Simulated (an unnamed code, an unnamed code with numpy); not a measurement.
# Th2TeN2: doping and the phonons, part 2 of 2

Aim: how do added electrons or holes change the phonons of Th2TeN2?

unnamed code; DFT PBEsol, scalar-relativistic, plane waves, PAW.

So far: The structure; The cell as tabulated; Ground state, charge -0.2 e/cell.

### 4. Phonons, charge -0.2 e/cell

The force constants come from the linear response of the density to a displacement.

File input.yaml:

```yaml
crystal:
  lattice:
    - [-2.04695, 2.04695, 6.507]
    - [2.04695, -2.04695, 6.507]
    - [2.04695, 2.04695, -6.507]
  atoms:
    - { symbol: Th, position: [0.3368163338, 0.3368163338, 0.0] }
    - { symbol: Th, position: [0.6631836662, 0.6631836662, 0.0] }
    - { symbol: Te, position: [0.0, 0.0, 0.0] }
    - { symbol: "N", position: [0.25, 0.75, 0.5] }
    - { symbol: "N", position: [0.75, 0.25, 0.5] }
total_charge: -0.2
kpoints:
  mp_grid: { grid: [10, 10, 10] }
hamiltonian:
  xc: pbesol
scf:
  occupations: { method: fermi_dirac, width: 0.026 }
  n_extra_bands: 11
output:
  eigenvalues: true
phonons:
  method: dfpt
```

Started as:

```sh
$ dft run input.yaml --threads 4 --pin off --max-ram 9216MiB --backend cpu --events-out ev --progress --plain --runs-dir out
```

Numbers of over 12 decimals in the logs are rounded to 6 here.

The program printed:

```text
[...]
zone centre: on kpoints.mp_grid the ground state, and the responses unless they are solved on pairs of k-points, stand on 171 of the mesh's 1000 k-points, reduced under 4 symmetry operations, with k and −k counted as one. Each operation leaves every solved displacement unchanged or reverses it
[...]
Crystal: 5 atoms, lattice volume = 109.057 Å³
Basis set: ecut = 420 eV, 2137 PW (Γ), exchange–correlation on 96×96×96 points (8 copies of the dense FFT grid, shifted against one another)
Bands: 37, of which v1, the nominal top of the filled ones, is band 25 counted from 1 (24 counted from 0)
Symmetry: 16 space group operations
k-points: 171 of 1000 (irreducible under 4 space group operations, time reversal used)
[...]
SCF iter   1: F=—  HF=-33777.388646 eV  |F-HF|=—  |Δ(HF+E_count)|=         —  Δρ=1.59e-2  dr2=4.25e-1  ethr=1.77e-3  ⟨swp⟩=7.6  Hψ=29298  notcnv=0  defer=5
[...]
SCF iter  12: F=-33777.279801 eV  HF=-33777.279801 eV  |F-HF|=7.28e-12  |Δ(HF+E_count)|=  7.28e-12  Δρ=6.22e-8  dr2=4.50e-12  ethr=1.00e-12  ⟨swp⟩=12.9  Hψ=35072  notcnv=0
SCF 1 converged in 12 iterations: F = -33777.279801 eV  dr2 = 4.50e-12
[...]
DFPT response loops at Γ: preconditioner auto → Kerker (q_TF=auto, 2.397 Å⁻¹) (partly filled bands, converged f_vac=0.000); β = 1.00, the filter's whole step (`scf.mixing.beta` (0.50) is not read by the response loops under this deck's `scf.mixing.preconditioner`; to damp them name `kerker` or `kerker_dos`, under which they read `scf.mixing.beta`, and type it under 1.00, their step now; both keys bind the ground state too); Broyden in place of MSR1
SCF converged after 12 iterations
Free energy (F): -33777.279801 eV
[...]
Internal energy: -33777.272570 eV  (E = F + TS)
E sigma→0 (E₀):  -33777.276186 eV
Entropy (-TS):   -0.007231 eV (-1.446 meV/atom)
Fermi energy:    13.996419 eV
[...]
--- Band table (eV; the first three rows and the last of 171) ---
  k-point 0: bands = [... 21 lower, 10.2104, 11.4370, 12.1945, 12.1945, 13.8070, 14.6942, 14.7994, 14.8300, ... 8 higher]
  k-point 1: bands = [... 21 lower, 10.3339, 11.3979, 11.4777, 11.8616, 14.0670, 14.8638, 15.0446, 15.1024, ... 8 higher]
  k-point 2: bands = [... 21 lower, 10.3707, 10.4987, 11.1397, 11.5087, 14.3192, 14.9623, 15.0219, 15.1290, ... 8 higher]
  k-point 170: bands = [... 21 lower, 10.6510, 10.6510, 11.7838, 11.7838, 13.8976, 13.9026, 14.8300, 15.4511, ... 8 higher]
--- Phonons (Γ-DFPT): 6 representative perturbations + reference, on 171 of 1000 k-points (Σ response iterations 21) ---
  k mesh reduced under 4 symmetry operations, with k and −k counted as one. Each operation leaves every solved displacement unchanged or reverses it
  ASR residual: 8.439e-5 → 0.000e0 eV/Å²; symmetrization residual: 3.155e-6 eV/Å²
  ASR residual per site (eV/Å²): 6.63e-5 6.63e-5 3.69e-5 8.44e-5 8.44e-5
  Γ frequencies (cm⁻¹): 0.00 0.00 0.00 59.88 59.88 89.83 115.90 115.90 171.75 349.36 367.59 367.59 492.72 521.51 521.51
  non-analytic LO–TO correction: not included (Born effective charges unavailable; polar crystals: no LO–TO splitting at Γ)
```

The job ended after 2.6 min (4 threads of Arm Neoverse V2, shared host; peak memory 2.7 GiB).

This step gave:

* point group: 4/mmm

### 5. Self-consistent run, charge -0.05 e/cell

Edit input.yaml of step 4 so:

```diff
@@ -11,3 +11,3 @@
     - { symbol: "N", position: [0.75, 0.25, 0.5] }
-total_charge: -0.2
+total_charge: -0.05
 kpoints:
@@ -20,4 +20,5 @@
 output:
+  forces: true
+  stress: true
   eigenvalues: true
-phonons:
-  method: dfpt
+  populations: true
```

The program printed:

```text
[...]
Crystal: 5 atoms, lattice volume = 109.057 Å³
Basis set: ecut = 420 eV, 2137 PW (Γ), FFT grids on a1+a3, a2+a3, a3, exchange–correlation on 60×60×96 points (8 copies of the dense FFT grid, shifted against one another)
Bands: 37, of which v1, the nominal top of the filled ones, is band 25 counted from 1 (24 counted from 0)
Symmetry: 16 space group operations
[...]
k-point 2: bands = [... 21 lower, 10.3849, 10.5030, 11.1785, 11.5381, 14.3075, 14.9614, 15.0348, 15.1453, ... 8 higher]
  k-point 101: bands = [... 21 lower, 10.6899, 10.6899, 11.7953, 11.7953, 13.8848, 13.9089, 14.8608, 15.4549, ... 8 higher]
--- Löwdin populations: 5 sites ---
  site symbol       q [e]
     0     Th     11.3978
     1     Th     11.3978
     2     Te     16.2944
     3      N      5.4298
     4      N      5.4298
  spilling = 0.002007 (of n_electrons = 50.050000)
[key lines of the parts left out:]
SCF converged after 8 iterations
Free energy (F): -33779.373726 eV
Fermi energy:    13.912362 eV
P = ⅓ Tr σ = -2.3594 GPa (-23.594 kbar)
```

Wall time 6.8 s (4 threads); peak memory 0.65 GiB; 26 s of CPU time.

### 6. Phonons, charge -0.05 e/cell

Edit input.yaml of step 5 so:

```diff
@@ -20,5 +20,4 @@
 output:
-  forces: true
-  stress: true
   eigenvalues: true
-  populations: true
+phonons:
+  method: dfpt
```

The program printed:

```text
[...]
Crystal: 5 atoms, lattice volume = 109.057 Å³
Basis set: ecut = 420 eV, 2137 PW (Γ), exchange–correlation on 96×96×96 points (8 copies of the dense FFT grid, shifted against one another)
Bands: 37, of which v1, the nominal top of the filled ones, is band 25 counted from 1 (24 counted from 0)
Symmetry: 16 space group operations
k-points: 171 of 1000 (irreducible under 4 space group operations, time reversal used)
[...]
k-point 2: bands = [... 21 lower, 10.3849, 10.5030, 11.1785, 11.5380, 14.3075, 14.9614, 15.0348, 15.1453, ... 8 higher]
  k-point 170: bands = [... 21 lower, 10.6898, 10.6898, 11.7953, 11.7953, 13.8848, 13.9090, 14.8607, 15.4549, ... 8 higher]
[...]
ASR residual: 7.813e-5 → 0.000e0 eV/Å²; symmetrization residual: 2.740e-6 eV/Å²
  ASR residual per site (eV/Å²): 1.65e-5 1.65e-5 4.25e-5 7.81e-5 7.81e-5
[...]
[key lines of the parts left out:]
SCF converged after 12 iterations
Free energy (F): -33779.373726 eV
Fermi energy:    13.912377 eV
```

Elapsed: 2.6 min, on 4 threads; peak memory 2.7 GiB.

### 7. Self-consistent run, charge 0 e/cell

Edit input.yaml of step 6 so:

```diff
@@ -11,3 +11,2 @@
     - { symbol: "N", position: [0.75, 0.25, 0.5] }
-total_charge: -0.05
 kpoints:
@@ -20,4 +19,5 @@
 output:
+  forces: true
+  stress: true
   eigenvalues: true
-phonons:
-  method: dfpt
+  populations: true
```

The program printed:

```text
[...]
Crystal: 5 atoms, lattice volume = 109.057 Å³
Basis set: ecut = 420 eV, 2137 PW (Γ), FFT grids on a1+a3, a2+a3, a3, exchange–correlation on 60×60×96 points (8 copies of the dense FFT grid, shifted against one another)
Bands: 36, of which v1, the nominal top of the filled ones, is band 25 counted from 1 (24 counted from 0)
Symmetry: 16 space group operations
[...]
k-point 2: bands = [... 21 lower, 10.3896, 10.5044, 11.1911, 11.5485, 14.3047, 14.9606, 15.0389, 15.1507, ... 7 higher]
  k-point 101: bands = [... 21 lower, 10.7038, 10.7038, 11.7989, 11.7989, 13.8807, 13.9125, 14.8718, 15.4560, ... 7 higher]
--- Löwdin populations: 5 sites ---
  site symbol       q [e]
     0     Th     11.3786
     1     Th     11.3786
     2     Te     16.2923
     3      N      5.4267
     4      N      5.4267
  spilling = 0.001939 (of n_electrons = 50.000000)
[key lines of the parts left out:]
SCF converged after 7 iterations
Free energy (F): -33780.067196 eV
Fermi energy:    13.015715 eV
P = ⅓ Tr σ = -2.1142 GPa (-21.142 kbar)
```

It took 6 s on 4 threads; peak memory 0.64 GiB.

At this level the gap is 1.57 eV on the k-mesh of the self-consistent run, which can miss the band edges.

### 8. Phonons, charge 0 e/cell

Edit input.yaml of step 7 so:

```diff
@@ -19,5 +19,4 @@
 output:
-  forces: true
-  stress: true
   eigenvalues: true
-  populations: true
+phonons:
+  method: dfpt
```

The program printed:

```text
[...]
Crystal: 5 atoms, lattice volume = 109.057 Å³
Basis set: ecut = 420 eV, 2137 PW (Γ), exchange–correlation on 96×96×96 points (8 copies of the dense FFT grid, shifted against one another)
Bands: 36, of which v1, the nominal top of the filled ones, is band 25 counted from 1 (24 counted from 0)
Symmetry: 16 space group operations
k-points: 171 of 1000 (irreducible under 4 space group operations, time reversal used)
[...]
k-point 2: bands = [... 21 lower, 10.3896, 10.5044, 11.1911, 11.5485, 14.3047, 14.9606, 15.0389, 15.1507, ... 7 higher]
  k-point 170: bands = [... 21 lower, 10.7038, 10.7038, 11.7989, 11.7989, 13.8807, 13.9125, 14.8718, 15.4560, ... 7 higher]
[...]
ASR residual: 1.684e-5 → 0.000e0 eV/Å²; symmetrization residual: 2.486e-6 eV/Å²
  ASR residual per site (eV/Å²): 1.68e-5 1.68e-5 9.97e-6 1.31e-5 1.31e-5
[...]
[key lines of the parts left out:]
SCF converged after 10 iterations
Free energy (F): -33780.067196 eV
Fermi energy:    13.015727 eV
```

Wall time 2.4 min (4 threads); peak memory 2.7 GiB; 9.3 min of CPU time.

### 9. Self-consistent run, charge 0.05 e/cell

Edit input.yaml of step 8 so:

```diff
@@ -11,2 +11,3 @@
     - { symbol: "N", position: [0.75, 0.25, 0.5] }
+total_charge: 0.05
 kpoints:
@@ -19,4 +20,5 @@
 output:
+  forces: true
+  stress: true
   eigenvalues: true
-phonons:
-  method: dfpt
+  populations: true
```

The program printed:

```text
[...]
Crystal: 5 atoms, lattice volume = 109.057 Å³
Basis set: ecut = 420 eV, 2137 PW (Γ), FFT grids on a1+a3, a2+a3, a3, exchange–correlation on 60×60×96 points (8 copies of the dense FFT grid, shifted against one another)
Bands: 36, of which v1, the nominal top of the filled ones, is band 25 counted from 1 (24 counted from 0)
Symmetry: 16 space group operations
[...]
k-point 2: bands = [... 21 lower, 10.3839, 10.4890, 11.1893, 11.5523, 14.3123, 14.9693, 15.0485, 15.1609, ... 7 higher]
  k-point 101: bands = [... 21 lower, 10.7148, 10.7148, 11.7825, 11.7825, 13.8837, 13.9178, 14.8861, 15.4653, ... 7 higher]
--- Löwdin populations: 5 sites ---
  site symbol       q [e]
     0     Th     11.3691
     1     Th     11.3691
     2     Te     16.2707
     3      N      5.4227
     4      N      5.4227
  spilling = 0.001919 (of n_electrons = 49.950000)
[key lines of the parts left out:]
SCF converged after 8 iterations
Free energy (F): -33780.675737 eV
Fermi energy:    12.106547 eV
P = ⅓ Tr σ = -1.8135 GPa (-18.135 kbar)
```

Run time: 6.4 s. Hardware: 4 threads; peak memory 0.65 GiB.

### 10. Phonons, charge 0.05 e/cell

Edit input.yaml of step 9 so:

```diff
@@ -20,5 +20,4 @@
 output:
-  forces: true
-  stress: true
   eigenvalues: true
-  populations: true
+phonons:
+  method: dfpt
```

The program printed:

```text
[...]
Crystal: 5 atoms, lattice volume = 109.057 Å³
Basis set: ecut = 420 eV, 2137 PW (Γ), exchange–correlation on 96×96×96 points (8 copies of the dense FFT grid, shifted against one another)
Bands: 36, of which v1, the nominal top of the filled ones, is band 25 counted from 1 (24 counted from 0)
Symmetry: 16 space group operations
k-points: 171 of 1000 (irreducible under 4 space group operations, time reversal used)
[...]
k-point 2: bands = [... 21 lower, 10.3839, 10.4890, 11.1893, 11.5523, 14.3122, 14.9693, 15.0485, 15.1609, ... 7 higher]
  k-point 170: bands = [... 21 lower, 10.7148, 10.7148, 11.7824, 11.7824, 13.8836, 13.9178, 14.8861, 15.4653, ... 7 higher]
[...]
ASR residual: 8.903e-5 → 0.000e0 eV/Å²; symmetrization residual: 2.493e-6 eV/Å²
  ASR residual per site (eV/Å²): 2.64e-5 2.64e-5 6.47e-5 8.90e-5 8.90e-5
[...]
[key lines of the parts left out:]
SCF converged after 11 iterations
Free energy (F): -33780.675737 eV
Fermi energy:    12.106493 eV
```

It took 2.5 min on 4 threads; peak memory 2.7 GiB.

### 11. Ground state, charge 0.2 e/cell

Edit input.yaml of step 10 so:

```diff
@@ -11,3 +11,3 @@
     - { symbol: "N", position: [0.75, 0.25, 0.5] }
-total_charge: 0.05
+total_charge: 0.2
 kpoints:
@@ -20,4 +20,5 @@
 output:
+  forces: true
+  stress: true
   eigenvalues: true
-phonons:
-  method: dfpt
+  populations: true
```

The program printed:

```text
[...]
Crystal: 5 atoms, lattice volume = 109.057 Å³
Basis set: ecut = 420 eV, 2137 PW (Γ), FFT grids on a1+a3, a2+a3, a3, exchange–correlation on 60×60×96 points (8 copies of the dense FFT grid, shifted against one another)
Bands: 36, of which v1, the nominal top of the filled ones, is band 25 counted from 1 (24 counted from 0)
Symmetry: 16 space group operations
[...]
k-point 2: bands = [... 21 lower, 10.3656, 10.4383, 11.1828, 11.5696, 14.3360, 14.9973, 15.0787, 15.1944, ... 7 higher]
  k-point 101: bands = [... 21 lower, 10.7550, 10.7550, 11.7296, 11.7296, 13.8925, 13.9328, 14.9350, 15.4958, ... 7 higher]
--- Löwdin populations: 5 sites ---
  site symbol       q [e]
     0     Th     11.3402
     1     Th     11.3402
     2     Te     16.2049
     3      N      5.4111
     4      N      5.4111
  spilling = 0.001859 (of n_electrons = 49.800000)
[key lines of the parts left out:]
SCF converged after 8 iterations
Free energy (F): -33782.468525 eV
Fermi energy:    11.824227 eV
P = ⅓ Tr σ = -0.8659 GPa (-8.659 kbar)
```

Run time: 6.7 s. Hardware: 4 threads; peak memory 0.65 GiB; 25 s of CPU time.

### 12. Phonons, charge 0.2 e/cell

Edit input.yaml of step 11 so:

```diff
@@ -20,5 +20,4 @@
 output:
-  forces: true
-  stress: true
   eigenvalues: true
-  populations: true
+phonons:
+  method: dfpt
```

The program printed:

```text
[...]
Crystal: 5 atoms, lattice volume = 109.057 Å³
Basis set: ecut = 420 eV, 2137 PW (Γ), exchange–correlation on 96×96×96 points (8 copies of the dense FFT grid, shifted against one another)
Bands: 36, of which v1, the nominal top of the filled ones, is band 25 counted from 1 (24 counted from 0)
Symmetry: 16 space group operations
k-points: 171 of 1000 (irreducible under 4 space group operations, time reversal used)
[...]
k-point 2: bands = [... 21 lower, 10.3655, 10.4383, 11.1828, 11.5696, 14.3359, 14.9972, 15.0787, 15.1944, ... 7 higher]
  k-point 170: bands = [... 21 lower, 10.7550, 10.7550, 11.7295, 11.7295, 13.8925, 13.9327, 14.9350, 15.4958, ... 7 higher]
[...]
ASR residual: 4.567e-5 → 0.000e0 eV/Å²; symmetrization residual: 2.397e-6 eV/Å²
  ASR residual per site (eV/Å²): 1.37e-5 1.37e-5 3.08e-5 4.57e-5 4.57e-5
[...]
[key lines of the parts left out:]
SCF converged after 12 iterations
Free energy (F): -33782.468525 eV
Fermi energy:    11.824173 eV
```

Run time: 2.5 min. Hardware: 4 threads; peak memory 2.7 GiB; 9.5 min of CPU time.

### 13. The series

This step: DFT PBEsol, scalar-relativistic, plane waves, PAW (unnamed code with numpy post-processing).

At the cell of the ground state; adiabatic phonons, no LO-TO term. Series, by row:

| cell charge x on a uniform background (positive: holes) (e/cell) | carriers (cm^-3) | pressure change (GPa) | gap between the band sets (eV) | Fermi level - valence top (eV) | largest force component (eV/Å) | highest Γ mode (cm⁻¹) | lowest optical Γ mode (cm⁻¹) | lowest mode off Γ (cm⁻¹) |
| --- | --- | --- | --- | --- | --- | --- | --- | --- |
| -0.2 | 1.83e21 | -0.985 | 1.613 | 1.802 | 0.1487 | 521.5 | 59.9 | - |
| -0.05 | 4.58e20 | -0.245 | 1.58 | 1.704 | 0.0517 | 525 | 59.9 | - |
| 0 | 0 | 0 | 1.57 | - | 9.00e-4 | 525.6 | 59.5 | - |
| 0.05 | 4.58e20 | 0.301 | 1.588 | -0.0948 | 0.0225 | 524.6 | 61.3 | - |
| 0.2 | 1.83e21 | 1.248 | 1.642 | -0.3418 | 0.1283 | 522.3 | 64.6 | - |

Frequency against cell charge x on a uniform background (positive: holes):

| cell charge x on a uniform background (positive: holes) (e/cell) | highest Γ mode (cm⁻¹) | lowest optical Γ mode (cm⁻¹) |
| --- | --- | --- |
| -0.200 | 522 | 59.9 |
| -0.050 | 525 | 59.9 |
| 0.000 | 526 | 59.5 |
| 0.050 | 525 | 61.3 |
| 0.200 | 522 | 64.6 |

### 14. Summary of results

```
cell charge x on a uniform background (positive: holes) (e/cell), first and last : -0.2 and 0.2
pressure change (GPa), first and last                                            : -0.985 and 1.248
gap between the band sets (eV), first and last                                   : 1.613 and 1.642
Fermi level - valence top (eV), first and last                                   : 1.802 and -0.3418
largest force component (eV/Å), first and last                                   : 0.1487 and 0.1283
highest Γ mode (cm⁻¹), first and last                                            : 521.5 and 522.3
lowest optical Γ mode (cm⁻¹), first and last                                     : 59.9 and 64.6
```

**Reading.** With electrons at 1.8e21 cm⁻³ the highest zone-centre frequency falls by 0.8 %. With holes at 1.8e21 cm⁻³ the highest zone-centre frequency falls by 0.6 %. The highest zone-centre frequency goes from 526 to 522 cm⁻¹ at the last point. Frequencies are ranked by size, not followed by pattern, so where modes cross a single mode can soften far more than these figures show. In the members of the series only the zone centre was solved for the phonons. The ions stay at the places of the neutral crystal. The added charge is neutralised by a uniform background, so no dopant atoms are present, and the pressure of such a cell depends on that convention. Spin–orbit coupling is left out, which can shift and split bands of the heavier elements.

[Launcher and loader lines and one remark on files are left out of these logs.]

[Logs are printed without paths, hosts, clocks, repeated set-up lines and the standing remarks that a program may print on its own settings, such as how far it seeks lower states.]

[Hosts, paths, dates, database ids (printed as entryN), source tags and the programs' standing remarks are cut or masked in the printed files.]
